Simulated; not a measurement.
# V_F (−1) in a 64-atom cell of LiNbF6 (R-3), part 2 of 2

How does the lattice of LiNbF6 (R-3) respond to V_F at charge −1, and which states lie at the filling edge? The model is a cell of 64 host atoms with 1 F taken out.

Plane-wave PAW DFT, PBEsol; relaxation and single points of a defect supercell at fixed charge in a uniform background.

So far: Starting point; Relaxing the atoms, PBEsol.

## 3. Single point on the relaxed structure

Level of this step: plane-wave PAW DFT, PBEsol; single point of a charged defect supercell on the structure relaxed with PBEsol.

Defect states can disperse in a cell of this size, so the energy is taken again at a 2×2×2 shifted mesh, on the relaxed structure. This run also reports how far each state near the gap is spread, and the spin density at the nuclei.

The sampling is now a 2×2×2 shifted mesh.

qm1_M2.point/input.yaml

```yaml
crystal:
  checkpoint: "../qm1_M2.relax.run"
  host: checkpoint
total_charge: -1
basis:
  ecutwfc: 420
  xc_grid: 2
hamiltonian:
  xc: pbesol
kpoints:
  mp_grid: { grid: [2, 2, 2], shift: [0.5, 0.5, 0.5] }
magnetization:
  spin_polarized: true
  initial_magnetization: 2
  spin_locking: { lock_magnetization: hard }
scf:
  occupations: { method: fermi_dirac, width: 0.01 }
  max_iter: 80
output:
  forces: true
  eigenvalues: true
  charged_corrections:
    epsilon: 2.11
    static_epsilon: 6.37
    defect_position: [0.37903, 0.619844, 0.622029]
  eigenstates: { localisation: true }
  populations: true
  efg: {}
  band_densities: [{ bands: [v1, v1] }, { bands: [c1, c1] }]
  write_density: true
  write_potential: true
  volumetric_format: npy
  elf: true
checkpoint:
  read: "../qm1_M2.relax.run"
  write: "../qm1_M2.point.run"
  compress: false
  write_wavefunctions: false
  write_every: 100000
```

Started as:

```sh
> dft run input.yaml --threads 4 --pin off --max-ram 7536MiB --backend cpu --events-out ev --progress --plain --runs-dir out
```

Numbers of over 12 decimals in the logs are rounded to 6 here.

The log of the run:

```text
[...]
crystal.checkpoint: the structure is that of <dir>, a `relax` run, at its step 11: its result, under pbesol at a charge of -1 e; 63 atoms read, 0 with a starting moment; crystal.structure_sha256 for this input is
Nb: output.efg is read without spin–orbit coupling, which moves field gradients at and beside such atoms by some per cent and up to a factor of two; PAW files take it under magnetization.noncollinear and magnetization.spin_orbit
[...]
Crystal: 63 atoms, lattice volume = 972.017 Å³
Basis set: ecut = 420 eV, 18907 PW (Γ), exchange–correlation on 150×150×150 points (8 copies of the dense FFT grid, shifted against one another)
Bands: 293, of which v1, the nominal top of the filled ones, is band 229 counted from 1 (228 counted from 0)
Symmetry: 1 space group operations
[...]
k-points: 4 of 8 (time reversal used)
[...]
Stability of the state it starts from, as read at its close in the collinear treatment: not read negative (Ritz values of 1 − χ₀K, real part plus size of imaginary part, from 0.61 to 0.71, by its mixing steps under no symmetry); [...]
Starting moments: Σ|m| = 2 μB on 63 of 63 sites; this step starts from the density that it was given
[...]
iter 1 solved again at ethr=2.87e-5 eV; its pass at ethr=3.10e-3 eV (dr2=1.31e-1 eV) is discarded
[...]
SCF iter  34: F=-75269.016481 eV  HF=-75269.016481 eV  |F-HF|=4.37e-9  |Δ(HF+E_count)|=  7.28e-11  Δρ=5.93e-7 (↑5.93e-7 ↓1.19e-7)  dr2=5.92e-9  dr2_m=7.89e-10  M=2.000 μB ∫|m|=2.086 μB  ethr=4.26e-12  ⟨swp⟩=5.0  Hψ=9577  notcnv=0
SCF 1 converged in 34 iterations: F = -75269.016481 eV  dr2 = 5.92e-9
[...]
SCF converged after 34 iterations
[...]
Magnetization: 2.0000 μB (230.0000 up, 228.0000 down)
Absolute magnetization: 2.0942 μB (∫|ρ↑−ρ↓|, with the PAW one-centre terms)
[...]
Per-site moments (μB) at R_I (Å): [(3.5592100795049057e-6, 0.832002), (0.079428, 0.786682), (0.00228559, 0.786762), [... 60 left out ...]
Free energy (F): -75269.016481 eV
[...]
Internal energy: -75269.001151 eV  (E = F + TS)
E sigma→0 (E₀):  -75269.008816 eV
Entropy (-TS):   -0.015330 eV (-0.243 meV/atom)
Fermi energy:    4.402169 (↑ 4.402169, ↓ 1.788622) eV
[...]
--- Forces (eV/Å), atoms counted from 1 ---
  atom   1  Li     0.00051794     0.00152829    -0.00878575
  atom   2  Nb     0.00558297     0.00264246    -0.00604495
  [... 9 atoms left out ...]
  atom  12  F     -0.00726840    -0.01841616    -0.01968077
  [... 8 atoms left out ...]
  atom  21  F     -0.01579262    -0.00013118    -0.01566640
  [... 3 atoms left out ...]
  atom  25  Li    -0.00580083    -0.00364997    -0.01318986
  [... 2 atoms left out ...]
  atom  28  F      0.00950324     0.02661717    -0.00176154
  atom  29  F      0.02903485    -0.00461423     0.00130235
  atom  30  F     -0.01448079    -0.00489510     0.02076077
  atom  31  F     -0.01191958    -0.00781105     0.01910157
  [... 15 atoms left out ...]
  atom  47  F      0.01648490    -0.00255326     0.01515983
  [... 6 atoms left out ...]
  atom  54  F      0.00712379     0.02402944     0.01731358
  [... 2 atoms left out ...]
  atom  57  Nb    -0.01719720    -0.01277316     0.00352564
  [... 6 atoms left out ...]
  max |Σ_I F_I| component: 3.75e-6 eV/Å
--- PAW observables at the nuclei: V_zz in 10²¹ V/m², potentials from the cell's mean, atoms counted from 1 ---
  [... 22 lines on atoms farther from the defect left out ...]
  atom  12  F  V_zz =    +5.150683   η = 0.7162   by run symmetry: allowed
            electrostatic potential = -732.845726 V   contact ρ = 3109.940653 e/Å³   contact ρ_s (e/Å³): all electrons -0.011013, valence -0.007091
  [... 16 lines on atoms farther from the defect left out ...]
  atom  21  F  V_zz =    +5.138629   η = 0.7309   by run symmetry: allowed
[...]
atom  25  Li V_zz =    +0.077611   η = 0.0639   by run symmetry: allowed
[...]
atom  28  F  V_zz =    +5.262184   η = 0.1292   by run symmetry: allowed
[...]
atom  29  F  V_zz =    +5.318217   η = 0.1074   by run symmetry: allowed
[...]
atom  30  F  V_zz =    +5.042812   η = 0.1352   by run symmetry: allowed
[...]
atom  31  F  V_zz =    +5.082890   η = 0.1444   by run symmetry: allowed
[...]
atom  47  F  V_zz =    +6.603051   η = 0.1592   by run symmetry: allowed
[...]
atom  54  F  V_zz =    +6.593680   η = 0.1819   by run symmetry: allowed
[...]
atom  57  Nb V_zz =   +13.922857   η = 0.6508   by run symmetry: allowed
[...]
--- Charged-cell corrections in eV (Makov–Payne, q = -1.000 e, ε = 2.110 of the electrons, 6.370 with the ions) ---
[...]
E_corr1          = +0.994919  (monopole, q²α_M/2εL)
  F Makov-Payne    = n/a  (the rows are of the electrons' constant alone; dft place-levels tells what screens the charge)
[...]
--- Band table (eV; the first three rows and the last of 8) ---
[...]
[... further k-points left out ...]
--- Löwdin populations: 63 sites ---
  site symbol       q [e]    m [muB]
     0     Li      2.2440     0.0000
     1     Nb     11.1075     0.1357
  [... 9 atoms left out ...]
    11      F      7.4440     0.0061
  [... 8 atoms left out ...]
    20      F      7.4422     0.0050
  [... 3 atoms left out ...]
    24     Li      2.2224     0.0014
  [... 2 atoms left out ...]
    27      F      7.4435     0.0045
    28      F      7.4457     0.0051
    29      F      7.4396     0.0029
    30      F      7.4410     0.0034
  [... 15 atoms left out ...]
    46      F      7.4557     0.0235
  [... 6 atoms left out ...]
    53      F      7.4576     0.0244
  [... 2 atoms left out ...]
    56     Nb     11.3285     0.8564
  [... 6 atoms left out ...]
  spilling = 0.004442 (of n_electrons = 458.000000)
--- Band densities, each state counted as filled ---
  window                                       electrons  max residual (eV)  cut levels
  bands: [v1, v1]                    1.000000 + 1.000000             4.2e-5           0
  bands: [c1, c1]                    1.000000 + 1.000000             4.9e-5           0
```

It took 7.3 min on 4 threads of Arm Neoverse V1, shared host; peak memory 5.4 GiB.

Under PBEsol at a 2×2×2 shifted mesh the largest force component on this structure is 0.04 eV/Å.

States next to the filling edge at the first k-point, on the run's own zero (eigenstates.tsv). The participation number counts the atoms that a state is spread over, of 63; bands count from 0.

```tsv
spin	band	energy (eV)	occupation	participation	largest share on	share
down	222	-1.189	1.00	13.1	F24	0.13
down	223	-1.155	1.00	19.8	F47	0.08
down	224	-1.103	1.00	20.0	F61	0.06
down	225	-1.096	1.00	20.2	F63	0.06
down	226	-1.053	1.00	16.1	F28	0.07
down	227	-0.919	1.00	6.3	F54	0.21
down	228	4.505	0.00	8.9	Nb33	0.22
down	229	4.509	0.00	9.5	Nb26	0.23
down	230	4.513	0.00	7.8	Nb33	0.30
down	231	4.523	0.00	10.6	Nb33	0.21
down	232	4.531	0.00	7.8	Nb2	0.31
up	225	-1.100	1.00	22.2	F61	0.06
up	226	-1.065	1.00	16.2	F29	0.07
up	227	-0.929	1.00	6.4	F12	0.20
up	228	4.084	1.00	2.3	Nb57	0.64
up	229	4.382	0.88	10.8	Nb49	0.18
up	230	4.399	0.58	12.9	Nb10	0.13
up	231	4.413	0.25	10.2	Nb33	0.21
up	232	4.415	0.21	10.5	Nb33	0.20
up	233	4.428	0.07	8.5	Nb2	0.29
up	234	4.441	0.02	6.7	Nb26	0.31
up	235	4.455	0.01	13.0	Nb33	0.16
```

Valence electrons by atom (Löwdin), nearest atoms first, with the excess over far atoms of the same element, which can also hold differences between inequivalent host sites (the log counts sites from 0):

```tsv
atom	distance from the centre (Å)	electrons	excess
Nb57	2.25	11.328	0.228
Li25	2.28	2.222	-0.022
F54	2.60	7.458	0.037
F47	2.62	7.456	0.035
F21	2.70	7.442	0.022
F12	2.74	7.444	0.023
F28	2.77	7.444	0.023
F29	2.78	7.446	0.025
```

The largest moments in the atoms' spheres: Nb57 0.37, Nb49 0.09, Nb41 0.08, Nb2 0.08, Nb10 0.07, Nb18 0.06 μB.

Contact couplings A = (2/3) μ0 ge μB gN μN ρs / (2S h), for each element's most abundant magnetic isotope:

```tsv
atom	isotope	distance from the centre (Å)	contact spin density (e/Å³)	A (MHz)
Nb57	93Nb	2.25	3.52	285.9
F34	19F	4.06	0.132	41.2
Nb49	93Nb	4.43	-0.444	-36.1
Nb41	93Nb	4.45	-0.426	-34.6
Nb2	93Nb	6.04	-0.399	-32.4
F54	19F	2.60	0.0882	27.5
Nb10	93Nb	4.36	-0.329	-26.8
F47	19F	2.62	0.0854	26.6
Nb18	93Nb	4.35	-0.324	-26.3
Nb26	93Nb	5.82	-0.290	-23.6
```

Spin density in the ac plane at fractional y = 0.620, through the centre, with atoms of F within 0.45 Å of it.

Ten even steps from '_' (-0.32 × 1e-2 e/Å³) to '@' (4.91 × 1e-2 e/Å³), each cell a mean:
```
..______________________..::--::________________________..::::
::______..________________..----..____..__________________..--
::..____....________......__..::..____..::__________....____..
______________________......__________..______________....____
______________________________________________________________
______________________________________________________________
______________________________________________________________
______________________..______________________________________
____________________..........______________________......____
____________________..::::--::....____________________________
____________________..::--++++--..____________________________
______________________..::++##**::..__________________........
..____________________....::--==::____________________....::..
..____________________::..__....__..**--__________________....
________..__________..--::____..____--==______________________
______....__________..==____________--@@--____________..______
______________________________________::::..__________________
__________________________________________..__________________
______________________________________________________________
______________________________________________________________
______________________....____________________________________
______________________________________________________________
______________________________________________________________
________________________........________________________....__
```
Columns run along a (11.1 Å), rows up along c (11.1 Å). Atoms in or near the plane, at fractional coordinates: F at (0.37, 0.38), F at (0.37, 0.12), F at (0.11, 0.38), F at (0.38, 0.87), F at (0.12, 0.88), F at (0.87, 0.38), F at (0.88, 0.12), F at (0.60, 0.38), F at (0.88, 0.88), F at (0.87, 0.62), F at (0.62, 0.88).

Valence density in the ac plane at fractional y = 0.620, through the centre, with atoms of F within 0.45 Å of it. It is the smooth field of the valence electrons, not physical close to the nuclei.

Values in units of 1e0 e/Å³, 13 rows by 16 columns, each cell a mean:
```
0.4 1.6 0.8 0.1 0.2 1.0 0.7 0.3 0.5 1.8 0.7 0.0 0.2 1.2 1.0 0.3
0.3 4.1 6.9 0.6 0.2 3.4 7.6 0.9 0.4 4.8 6.5 0.5 0.1 3.3 7.8 1.0
0.1 0.2 1.1 0.4 0.0 0.3 1.8 0.7 0.1 0.3 1.1 0.3 0.1 0.2 1.3 0.6
0.0 0.0 0.0 0.0 0.0 0.0 0.0 0.0 0.0 0.0 0.0 0.0 0.2 0.5 0.2 0.0
0.0 0.0 0.0 0.0 0.0 0.0 0.0 0.0 0.0 0.0 0.0 0.0 0.3 4.9 5.0 0.3
0.0 0.0 0.0 0.0 0.0 0.0 0.0 0.0 0.0 0.0 0.0 0.0 0.1 1.1 3.5 0.7
0.2 0.2 0.1 0.0 0.1 0.3 0.1 0.1 0.2 0.2 0.0 0.0 0.1 0.3 0.3 0.3
0.7 5.1 2.8 0.1 0.3 4.6 4.0 0.3 0.9 5.3 1.9 0.1 0.4 4.7 3.7 0.4
0.2 2.5 4.3 0.4 0.1 1.6 4.3 0.7 0.2 2.7 3.0 0.3 0.1 1.9 4.5 0.6
0.0 0.0 0.2 0.1 0.1 0.1 0.1 0.1 0.0 0.1 0.1 0.1 0.1 0.1 0.2 0.1
0.0 0.0 0.0 0.0 0.3 2.2 0.9 0.1 0.0 0.0 0.0 0.0 0.3 2.3 1.3 0.1
0.0 0.0 0.0 0.0 0.2 4.4 6.2 0.5 0.0 0.0 0.0 0.0 0.2 3.7 6.6 0.7
0.1 0.0 0.0 0.0 0.0 0.2 0.9 0.4 0.1 0.0 0.0 0.0 0.0 0.2 0.8 0.4
```
Columns run along a (11.1 Å), rows up along c (11.1 Å). Atoms in or near the plane, at fractional coordinates: F at (0.37, 0.38), F at (0.37, 0.12), F at (0.11, 0.38), F at (0.38, 0.87), F at (0.12, 0.88), F at (0.87, 0.38), F at (0.88, 0.12), F at (0.60, 0.38), F at (0.88, 0.88), F at (0.87, 0.62), F at (0.62, 0.88).

Electrostatic potential energy in the ac plane at fractional y = 0.620, through the centre, with atoms of F within 0.45 Å of it. With pseudopotentials it is smooth inside the atoms' cores, unlike the true potential.

Ten even steps from '0' (-41 eV) to '9' (8 eV), each cell a mean:
```
7889999999988767888999999988766
7742489999546777752379999733676
8830039999300488850017999710168
9984127999720179995115999951048
9999879999986689999878999998789
9999999999999999999999999999999
9999999999999999999999999999999
9999999999999999999999999635899
9999999999999999999999999500389
9999999999999999999999999830169
9999999999999999999999999986579
8999999999998899999999999998778
8889999999888888999999999988767
7633699998225888732599999523777
8710069998200588830049999500278
9962039999721389984138999941169
9998789999998899999889999998799
9999999999999999999999999999999
9999999999999999999999999999999
9999999998458999999999999646999
9999999997102799999999999500389
9999999999500399999999999830169
9999999999964689999999999986579
8999999999988778999999999998778
```
Columns run along a (11.1 Å; values clipped at the 3rd and 97th percentile), rows up along c (11.1 Å). Atoms in or near the plane, at fractional coordinates: F at (0.37, 0.38), F at (0.37, 0.12), F at (0.11, 0.38), F at (0.38, 0.87), F at (0.12, 0.88), F at (0.87, 0.38), F at (0.88, 0.12), F at (0.60, 0.38), F at (0.88, 0.88), F at (0.87, 0.62), F at (0.62, 0.88).

## 4. Outcome

```
charge                                                                 : −1
total moment                                                           : 2.00 μB, locked in the input
energy gained in the first finished relaxation of this state as set up : 1.74 eV, from the randomly displaced start
largest displacement from the ideal sites                              : 0.75 Å
atoms nearest to the centre                                            : Nb 2.25, Li 2.28, F 2.60, F 2.62, F 2.70, F 2.74, F 2.77, F 2.78 Å
states at the filling edge                                             : filled in part
```

In words: At charge −1 the cell relaxes by 1.74 eV from its start (a figure that depends in part on that start) in its first finished relaxation; after the last one (PBEsol) atoms stand up to 0.75 Å from the ideal sites. The energy fell by 1.743 eV from the randomly displaced start; against the sites as typed, F34 ends farthest off, by 0.75 Å, once the mean shift is taken out. Under PBEsol at a 2×2×2 shifted mesh, some levels at the filling edge are filled in part, under a smearing of 0.01 eV. Keep in mind: PBEsol makes the gap too small and tends to spread out bound carriers.

[Logs are printed without paths, hosts, clocks, repeated set-up lines and the standing remarks that a program may print on its own settings, such as how far it seeks lower states.]

[Hosts, paths, dates, database ids (printed as entryN), source tags and the programs' standing remarks are cut or masked in the printed files.]

[A defect's name tells the site on which it was built; relaxed atoms can leave that site.]

[For some hosts the program warned that the k-mesh of the response run may be too coarse for force constants and the static dielectric constant; such warnings are not shown here.]
